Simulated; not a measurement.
# LiTaO3 (R3c): the host for defect calculations, part 2 of 3

Aim: the runs on the perfect crystal LiTaO3 (R3c) that a defect calculation needs first.

Plane-wave PAW DFT, PBE; relaxation of the host's cell and atoms (the session's first sound run).

So far: The structure; Host cell relaxation.

**3. Defect free supercell relaxed from its symmetric sites**

This cell, the one that will hold the defects, is built from the relaxed host. Its coarser k-points can move the atoms a little, so it is relaxed from the symmetric sites, as the reference for the test of stability.

This step: plane-wave PAW DFT, PBE; relaxation of the defect-free supercell from its symmetric sites.

System of this step: LiTaO3 (R3c). The cell holds 80 atoms: 16 Li, 16 Ta and 48 O. Cell: a = 11.049 Å, b = 11.049 Å, c = 11.049 Å, α = 56.1°, β = 56.1°, γ = 56.1°.

File pristine.symmetric/input.yaml:

```yaml
crystal:
  lattice:
    - [5.1913826444, 2.9972461336, 9.2809521983]
    - [-5.1913826444, 2.9972461336, 9.2809521983]
    - [0.0, -5.994492368, 9.2809521657]
  atoms:
    - { symbol: Li, position: [0.1409589132, 0.1409589132, 0.1409589132] }
    - { symbol: Li, position: [0.3909589131, 0.3909589131, 0.3909589131] }
    - { symbol: Ta, position: [0.4999062517, 0.4999062517, 0.4999062517] }
    - { symbol: Ta, position: [0.2499062517, 0.2499062517, 0.2499062517] }
    - { symbol: O, position: [0.430964136, 0.3091782281, 0.113091966] }
    - { symbol: O, position: [0.180964136, 0.363091966, 0.0591782281] }
    - { symbol: O, position: [0.363091966, 0.0591782281, 0.180964136] }
    - { symbol: O, position: [0.0591782281, 0.180964136, 0.363091966] }
    - { symbol: O, position: [0.113091966, 0.430964136, 0.3091782281] }
    - { symbol: O, position: [0.3091782281, 0.113091966, 0.430964136] }
    - { symbol: Li, position: [0.1409589132, 0.1409589132, 0.6409589132] }
    - { symbol: Li, position: [0.3909589131, 0.3909589131, 0.8909589132] }
    - { symbol: Ta, position: [0.4999062517, 0.4999062517, 0.9999062517] }
    - { symbol: Ta, position: [0.2499062517, 0.2499062517, 0.7499062517] }
    - { symbol: O, position: [0.430964136, 0.3091782281, 0.6130919661] }
    - { symbol: O, position: [0.180964136, 0.363091966, 0.5591782281] }
    - { symbol: O, position: [0.363091966, 0.0591782281, 0.680964136] }
    - { symbol: O, position: [0.0591782281, 0.180964136, 0.863091966] }
    - { symbol: O, position: [0.113091966, 0.430964136, 0.8091782281] }
    - { symbol: O, position: [0.3091782281, 0.113091966, 0.930964136] }
    - { symbol: Li, position: [0.1409589132, 0.6409589132, 0.1409589132] }
    - { symbol: Li, position: [0.3909589131, 0.8909589132, 0.3909589131] }
    - { symbol: Ta, position: [0.4999062517, 0.9999062517, 0.4999062517] }
    - { symbol: Ta, position: [0.2499062517, 0.7499062517, 0.2499062517] }
    - { symbol: O, position: [0.430964136, 0.8091782281, 0.113091966] }
    - { symbol: O, position: [0.180964136, 0.863091966, 0.0591782281] }
    - { symbol: O, position: [0.363091966, 0.5591782281, 0.180964136] }
    - { symbol: O, position: [0.0591782281, 0.680964136, 0.363091966] }
    - { symbol: O, position: [0.113091966, 0.930964136, 0.3091782281] }
    - { symbol: O, position: [0.3091782281, 0.6130919661, 0.430964136] }
    - { symbol: Li, position: [0.1409589132, 0.6409589132, 0.6409589132] }
    - { symbol: Li, position: [0.3909589131, 0.8909589132, 0.8909589132] }
    - { symbol: Ta, position: [0.4999062517, 0.9999062517, 0.9999062517] }
    - { symbol: Ta, position: [0.2499062517, 0.7499062517, 0.7499062517] }
    - { symbol: O, position: [0.430964136, 0.8091782281, 0.6130919661] }
    - { symbol: O, position: [0.180964136, 0.863091966, 0.5591782281] }
    - { symbol: O, position: [0.363091966, 0.5591782281, 0.680964136] }
    - { symbol: O, position: [0.0591782281, 0.680964136, 0.863091966] }
    - { symbol: O, position: [0.113091966, 0.930964136, 0.8091782281] }
    - { symbol: O, position: [0.3091782281, 0.6130919661, 0.930964136] }
    - { symbol: Li, position: [0.6409589132, 0.1409589132, 0.1409589132] }
    - { symbol: Li, position: [0.8909589132, 0.3909589131, 0.3909589131] }
    - { symbol: Ta, position: [0.9999062517, 0.4999062517, 0.4999062517] }
    - { symbol: Ta, position: [0.7499062517, 0.2499062517, 0.2499062517] }
    - { symbol: O, position: [0.930964136, 0.3091782281, 0.113091966] }
    - { symbol: O, position: [0.680964136, 0.363091966, 0.0591782281] }
    - { symbol: O, position: [0.863091966, 0.0591782281, 0.180964136] }
    - { symbol: O, position: [0.5591782281, 0.180964136, 0.363091966] }
    - { symbol: O, position: [0.6130919661, 0.430964136, 0.3091782281] }
    - { symbol: O, position: [0.8091782281, 0.113091966, 0.430964136] }
    - { symbol: Li, position: [0.6409589132, 0.1409589132, 0.6409589132] }
    - { symbol: Li, position: [0.8909589132, 0.3909589131, 0.8909589132] }
    - { symbol: Ta, position: [0.9999062517, 0.4999062517, 0.9999062517] }
    - { symbol: Ta, position: [0.7499062517, 0.2499062517, 0.7499062517] }
    - { symbol: O, position: [0.930964136, 0.3091782281, 0.6130919661] }
    - { symbol: O, position: [0.680964136, 0.363091966, 0.5591782281] }
    - { symbol: O, position: [0.863091966, 0.0591782281, 0.680964136] }
    - { symbol: O, position: [0.5591782281, 0.180964136, 0.863091966] }
    - { symbol: O, position: [0.6130919661, 0.430964136, 0.8091782281] }
    - { symbol: O, position: [0.8091782281, 0.113091966, 0.930964136] }
    - { symbol: Li, position: [0.6409589132, 0.6409589132, 0.1409589132] }
    - { symbol: Li, position: [0.8909589132, 0.8909589132, 0.3909589131] }
    - { symbol: Ta, position: [0.9999062517, 0.9999062517, 0.4999062517] }
    - { symbol: Ta, position: [0.7499062517, 0.7499062517, 0.2499062517] }
    - { symbol: O, position: [0.930964136, 0.8091782281, 0.113091966] }
    - { symbol: O, position: [0.680964136, 0.863091966, 0.0591782281] }
    - { symbol: O, position: [0.863091966, 0.5591782281, 0.180964136] }
    - { symbol: O, position: [0.5591782281, 0.680964136, 0.363091966] }
    - { symbol: O, position: [0.6130919661, 0.930964136, 0.3091782281] }
    - { symbol: O, position: [0.8091782281, 0.6130919661, 0.430964136] }
    - { symbol: Li, position: [0.6409589132, 0.6409589132, 0.6409589132] }
    - { symbol: Li, position: [0.8909589132, 0.8909589132, 0.8909589132] }
    - { symbol: Ta, position: [0.9999062517, 0.9999062517, 0.9999062517] }
    - { symbol: Ta, position: [0.7499062517, 0.7499062517, 0.7499062517] }
    - { symbol: O, position: [0.930964136, 0.8091782281, 0.6130919661] }
    - { symbol: O, position: [0.680964136, 0.863091966, 0.5591782281] }
    - { symbol: O, position: [0.863091966, 0.5591782281, 0.680964136] }
    - { symbol: O, position: [0.5591782281, 0.680964136, 0.863091966] }
    - { symbol: O, position: [0.6130919661, 0.930964136, 0.8091782281] }
    - { symbol: O, position: [0.8091782281, 0.6130919661, 0.930964136] }
basis:
  ecutwfc: 420
  xc_grid: 2
hamiltonian:
  xc: pbe
kpoints:
  mp_grid: { grid: [1, 1, 1] }
scf:
  occupations: { method: fermi_dirac, width: 0.01 }
  max_iter: 80
output:
  forces: true
relax:
  f_tol: 0.01
  max_steps: 60
  escape_saddle: false
checkpoint:
  write: "../pristine.symmetric.run"
  compress: false
  write_wavefunctions: false
  write_every: 100000
```

Started as:

```
$ dft run input.yaml --threads 4 --pin off --max-ram 7536MiB --backend cpu --events-out ev --progress --plain --runs-dir out
```

Numbers of over 12 decimals in the logs are rounded to 6 here.

The log of the run:

```text
[...]
Crystal: 80 atoms, lattice volume = 866.461 Å³
Basis set: ecut = 420 eV, 16993 PW (Γ), exchange–correlation on 150×150×150 points (8 copies of the dense FFT grid, shifted against one another)
Bands: 352, of which v1, the nominal top of the filled ones, is band 272 counted from 1 (271 counted from 0)
Symmetry: 48 space group operations
[...]
k-points: 1
[...]
SCF iter   1: F=—  HF=-189525.489292 eV  |F-HF|=—  |Δ(HF+E_count)|=         —  Δρ=1.74e-3  dr2=1.30e-2  ethr=1.77e-3  ⟨swp⟩=6.0  Hψ=1326  notcnv=0  defer=54
[...]
SCF iter   6: F=-189525.500815 eV  HF=-189525.500815 eV  |F-HF|=1.46e-7  |Δ(HF+E_count)|=   1.17e-6  Δρ=2.73e-6  dr2=8.09e-8  ethr=1.99e-10  ⟨swp⟩=2.0  Hψ=874  notcnv=0
SCF 1 converged in 6 iterations: F = -189525.500815 eV  dr2 = 8.09e-8
[...]
relax step   1: F+E_penalty+E_count = -189525.50081527 eV  Δ(F+E_penalty+E_count) = +0.000e0 eV  max|allowed force component| = 3.286e-1 eV/Å  Δτ_max = 0.0000 Å  (6 SCF iters, dr2 threshold 2.50e-6 eV, accepted)
[...]
relax step   2: F+E_penalty+E_count = -189525.54667354 eV  Δ(F+E_penalty+E_count) = -4.586e-2 eV  max|allowed force component| = 2.312e-1 eV/Å  Δτ_max = 0.0129 Å  (6 SCF iters, dr2 threshold 6.75e-6 eV, accepted)
relax step   3: F+E_penalty+E_count = -189525.58082075 eV  Δ(F+E_penalty+E_count) = -3.415e-2 eV  max|allowed force component| = 1.316e-1 eV/Å  Δτ_max = 0.0204 Å  (6 SCF iters, dr2 threshold 3.34e-6 eV, accepted)
relax step   4: F+E_penalty+E_count = -189525.59777778 eV  Δ(F+E_penalty+E_count) = -1.696e-2 eV  max|allowed force component| = 3.273e-2 eV/Å  Δτ_max = 0.0071 Å  (5 SCF iters, dr2 threshold 5.61e-6 eV, accepted)
relax step   5: F+E_penalty+E_count = -189525.59983748 eV  Δ(F+E_penalty+E_count) = -2.060e-3 eV  max|allowed force component| = 2.685e-2 eV/Å  Δτ_max = 0.0036 Å  (6 SCF iters, accepted)
SCF iter   1: F=—  HF=-189525.605360 eV  |F-HF|=—  |Δ(HF+E_count)|=         —  Δρ=8.70e-4  dr2=6.56e-3  ethr=8.34e-6  ⟨swp⟩=3.0  Hψ=613  notcnv=0  defer=75
[...]
SCF iter   6: F=-189525.605113 eV  HF=-189525.605113 eV  |F-HF|=1.60e-7  |Δ(HF+E_count)|=   1.34e-6  Δρ=2.78e-6  dr2=8.56e-8  ethr=1.84e-11  ⟨swp⟩=2.0  Hψ=1146  notcnv=0
SCF 6 converged in 6 iterations: F = -189525.605113 eV  dr2 = 8.56e-8
relax step   6: F+E_penalty+E_count = -189525.60511318 eV  Δ(F+E_penalty+E_count) = -5.276e-3 eV  max|allowed force component| = 3.893e-3 eV/Å  Δτ_max = 0.0149 Å  (6 SCF iters, accepted)
SCF converged after 6 iterations
Free energy (F): -189525.605113 eV
[...]
Internal energy: -189525.605113 eV  (E = F + TS)
E sigma→0 (E₀):  -189525.605113 eV
Fermi energy:    9.363454 eV
[...]
--- Forces (eV/Å), atoms counted from 1 ---
  atom   1  Li    -0.00000000    -0.00000000     0.00389204
  atom   2  Li     0.00000000    -0.00000000     0.00389204
  atom   3  Ta    -0.00000000     0.00000000    -0.00125105
  atom   4  Ta    -0.00000000     0.00000000    -0.00125105
  atom   5  O     -0.00016845     0.00024686    -0.00088194
  atom   6  O      0.00012956    -0.00026931    -0.00088194
  atom   7  O     -0.00029801     0.00002245    -0.00088194
  atom   8  O      0.00016845     0.00024686    -0.00088194
  atom   9  O     -0.00012956    -0.00026931    -0.00088194
  atom  10  O      0.00029801     0.00002245    -0.00088194
  atom  11  Li    -0.00000000    -0.00000000     0.00389204
  atom  12  Li    -0.00000000    -0.00000000     0.00389204
  atom  13  Ta    -0.00000000     0.00000000    -0.00125105
  atom  14  Ta    -0.00000000     0.00000000    -0.00125105
  atom  15  O     -0.00016845     0.00024686    -0.00088194
  atom  16  O      0.00012956    -0.00026931    -0.00088194
  atom  17  O     -0.00029801     0.00002245    -0.00088194
  atom  18  O      0.00016845     0.00024686    -0.00088194
  atom  19  O     -0.00012956    -0.00026931    -0.00088194
  atom  20  O      0.00029801     0.00002245    -0.00088194
  atom  21  Li    -0.00000000    -0.00000000     0.00389204
  atom  22  Li     0.00000000    -0.00000000     0.00389204
  atom  23  Ta    -0.00000000     0.00000000    -0.00125105
  atom  24  Ta    -0.00000000     0.00000000    -0.00125105
  atom  25  O     -0.00016845     0.00024686    -0.00088194
  atom  26  O      0.00012956    -0.00026931    -0.00088194
  atom  27  O     -0.00029801     0.00002245    -0.00088194
  atom  28  O      0.00016845     0.00024686    -0.00088194
  atom  29  O     -0.00012956    -0.00026931    -0.00088194
  atom  30  O      0.00029801     0.00002245    -0.00088194
  atom  31  Li     0.00000000    -0.00000000     0.00389204
  atom  32  Li     0.00000000    -0.00000000     0.00389204
  atom  33  Ta    -0.00000000     0.00000000    -0.00125105
  atom  34  Ta     0.00000000     0.00000000    -0.00125105
  atom  35  O     -0.00016845     0.00024686    -0.00088194
  atom  36  O      0.00012956    -0.00026931    -0.00088194
  atom  37  O     -0.00029801     0.00002245    -0.00088194
  atom  38  O      0.00016845     0.00024686    -0.00088194
  atom  39  O     -0.00012956    -0.00026931    -0.00088194
  atom  40  O      0.00029801     0.00002245    -0.00088194
[...]
atom  69  O     -0.00012956    -0.00026931    -0.00088194
  atom  70  O      0.00029801     0.00002245    -0.00088194
  atom  71  Li     0.00000000    -0.00000000     0.00389204
  atom  72  Li     0.00000000    -0.00000000     0.00389204
  atom  73  Ta    -0.00000000     0.00000000    -0.00125105
  atom  74  Ta     0.00000000     0.00000000    -0.00125105
  atom  75  O     -0.00016845     0.00024686    -0.00088194
  atom  76  O      0.00012956    -0.00026931    -0.00088194
  atom  77  O     -0.00029801     0.00002245    -0.00088194
  atom  78  O      0.00016845     0.00024686    -0.00088194
  atom  79  O     -0.00012956    -0.00026931    -0.00088194
  atom  80  O      0.00029801     0.00002245    -0.00088194
  max |Σ_I F_I| component: 7.75e-5 eV/Å
--- Relaxed structure (6 steps of the walk, 6 accepted, 0 SCFs on fresh bases) ---
  F+E_penalty+E_count = -189525.60511318 eV   max|allowed force component| = 3.893e-3 eV/Å
  atoms:
    - { symbol: Li, position: [0.141572, 0.141572, 0.141572] }
    - { symbol: Li, position: [0.391572, 0.391572, 0.391572] }
    - { symbol: Ta, position: [0.500785, 0.500785, 0.500785] }
    - { symbol: Ta, position: [0.250785, 0.250785, 0.250785] }
    - { symbol: O, position: [0.431207, 0.308659, 0.111877] }
    - { symbol: O, position: [0.181207, 0.361877, 0.058659] }
    - { symbol: O, position: [0.361877, 0.058659, 0.181207] }
    - { symbol: O, position: [0.058659, 0.181207, 0.361877] }
    - { symbol: O, position: [0.111877, 0.431207, 0.308659] }
    - { symbol: O, position: [0.308659, 0.111877, 0.431207] }
    - { symbol: Li, position: [0.141572, 0.141572, 0.641572] }
    - { symbol: Li, position: [0.391572, 0.391572, 0.891572] }
    - { symbol: Ta, position: [0.500785, 0.500785, 1.000785] }
    - { symbol: Ta, position: [0.250785, 0.250785, 0.750785] }
    - { symbol: O, position: [0.431207, 0.308659, 0.611877] }
    - { symbol: O, position: [0.181207, 0.361877, 0.558659] }
    - { symbol: O, position: [0.361877, 0.058659, 0.681207] }
    - { symbol: O, position: [0.058659, 0.181207, 0.861877] }
    - { symbol: O, position: [0.111877, 0.431207, 0.808659] }
    - { symbol: O, position: [0.308659, 0.111877, 0.931207] }
    - { symbol: Li, position: [0.141572, 0.641572, 0.141572] }
    - { symbol: Li, position: [0.391572, 0.891572, 0.391572] }
    - { symbol: Ta, position: [0.500785, 1.000785, 0.500785] }
    - { symbol: Ta, position: [0.250785, 0.750785, 0.250785] }
    - { symbol: O, position: [0.431207, 0.808659, 0.111877] }
    - { symbol: O, position: [0.181207, 0.861877, 0.058659] }
    - { symbol: O, position: [0.361877, 0.558659, 0.181207] }
    - { symbol: O, position: [0.058659, 0.681207, 0.361877] }
    - { symbol: O, position: [0.111877, 0.931207, 0.308659] }
    - { symbol: O, position: [0.308659, 0.611877, 0.431207] }
    - { symbol: Li, position: [0.141572, 0.641572, 0.641572] }
    - { symbol: Li, position: [0.391572, 0.891572, 0.891572] }
    - { symbol: Ta, position: [0.500785, 1.000785, 1.000785] }
    - { symbol: Ta, position: [0.250785, 0.750785, 0.750785] }
    - { symbol: O, position: [0.431207, 0.808659, 0.611877] }
    - { symbol: O, position: [0.181207, 0.861877, 0.558659] }
    - { symbol: O, position: [0.361877, 0.558659, 0.681207] }
    - { symbol: O, position: [0.058659, 0.681207, 0.861877] }
    - { symbol: O, position: [0.111877, 0.931207, 0.808659] }
    - { symbol: O, position: [0.308659, 0.611877, 0.931207] }
    - { symbol: Li, position: [0.641572, 0.141572, 0.141572] }
    - { symbol: Li, position: [0.891572, 0.391572, 0.391572] }
    - { symbol: Ta, position: [1.000785, 0.500785, 0.500785] }
    - { symbol: Ta, position: [0.750785, 0.250785, 0.250785] }
    - { symbol: O, position: [0.931207, 0.308659, 0.111877] }
    - { symbol: O, position: [0.681207, 0.361877, 0.058659] }
    - { symbol: O, position: [0.861877, 0.058659, 0.181207] }
    - { symbol: O, position: [0.558659, 0.181207, 0.361877] }
    - { symbol: O, position: [0.611877, 0.431207, 0.308659] }
    - { symbol: O, position: [0.808659, 0.111877, 0.431207] }
    - { symbol: Li, position: [0.641572, 0.141572, 0.641572] }
    - { symbol: Li, position: [0.891572, 0.391572, 0.891572] }
    - { symbol: Ta, position: [1.000785, 0.500785, 1.000785] }
    - { symbol: Ta, position: [0.750785, 0.250785, 0.750785] }
    - { symbol: O, position: [0.931207, 0.308659, 0.611877] }
    - { symbol: O, position: [0.681207, 0.361877, 0.558659] }
    - { symbol: O, position: [0.861877, 0.058659, 0.681207] }
    - { symbol: O, position: [0.558659, 0.181207, 0.861877] }
    - { symbol: O, position: [0.611877, 0.431207, 0.808659] }
    - { symbol: O, position: [0.808659, 0.111877, 0.931207] }
    - { symbol: Li, position: [0.641572, 0.641572, 0.141572] }
    - { symbol: Li, position: [0.891572, 0.891572, 0.391572] }
    - { symbol: Ta, position: [1.000785, 1.000785, 0.500785] }
    - { symbol: Ta, position: [0.750785, 0.750785, 0.250785] }
    - { symbol: O, position: [0.931207, 0.808659, 0.111877] }
    - { symbol: O, position: [0.681207, 0.861877, 0.058659] }
    - { symbol: O, position: [0.861877, 0.558659, 0.181207] }
    - { symbol: O, position: [0.558659, 0.681207, 0.361877] }
    - { symbol: O, position: [0.611877, 0.931207, 0.308659] }
    - { symbol: O, position: [0.808659, 0.611877, 0.431207] }
    - { symbol: Li, position: [0.641572, 0.641572, 0.641572] }
    - { symbol: Li, position: [0.891572, 0.891572, 0.891572] }
    - { symbol: Ta, position: [1.000785, 1.000785, 1.000785] }
    - { symbol: Ta, position: [0.750785, 0.750785, 0.750785] }
    - { symbol: O, position: [0.931207, 0.808659, 0.611877] }
    - { symbol: O, position: [0.681207, 0.861877, 0.558659] }
    - { symbol: O, position: [0.861877, 0.558659, 0.681207] }
    - { symbol: O, position: [0.558659, 0.681207, 0.861877] }
    - { symbol: O, position: [0.611877, 0.931207, 0.808659] }
    - { symbol: O, position: [0.808659, 0.611877, 0.931207] }
```

The job ended after 26 s (4 threads of Intel Xeon Platinum 8559C (Emerald Rapids), shared host; peak memory 1.3 GiB; 90 s of CPU time).

The steps of the relaxation:

```tsv
step	energy less that of the first step (eV)	largest force component (eV/Å)
1	0.0000	0.3286
2	-0.0459	0.2312
3	-0.0800	0.1316
4	-0.0970	0.0327
5	-0.0990	0.0268
6	-0.1043	0.0039
```

The run keeps the 48 symmetry operations that it works with, so distortions that break them were not tested.

The atoms that moved most (Å):

```tsv
atom	dx	dy	dz	length
Ta3	0.000	0.000	0.024	0.024
Ta24	0.000	0.000	0.024	0.024
Ta44	0.000	0.000	0.024	0.024
Ta14	0.000	0.000	0.024	0.024
Ta4	0.000	0.000	0.024	0.024
Ta23	0.000	0.000	0.024	0.024
Ta43	0.000	0.000	0.024	0.024
Ta13	0.000	0.000	0.024	0.024
```

The relaxation ends 1.3 meV an atom lower, with a largest force component of 0.0039 eV/Å.

(Part 2 of 3 ends here.)

[Logs are printed without paths, hosts, clocks, repeated set-up lines and the standing remarks that a program may print on its own settings, such as how far it seeks lower states.]

[Hosts, paths, dates, database ids (printed as entryN), source tags and the programs' standing remarks are cut or masked in the printed files.]

[Runs of the host that timed out are not shown.]

[For some hosts the program warned that the k-mesh of the response run may be too coarse for force constants and the static dielectric constant; such warnings are not always shown.]
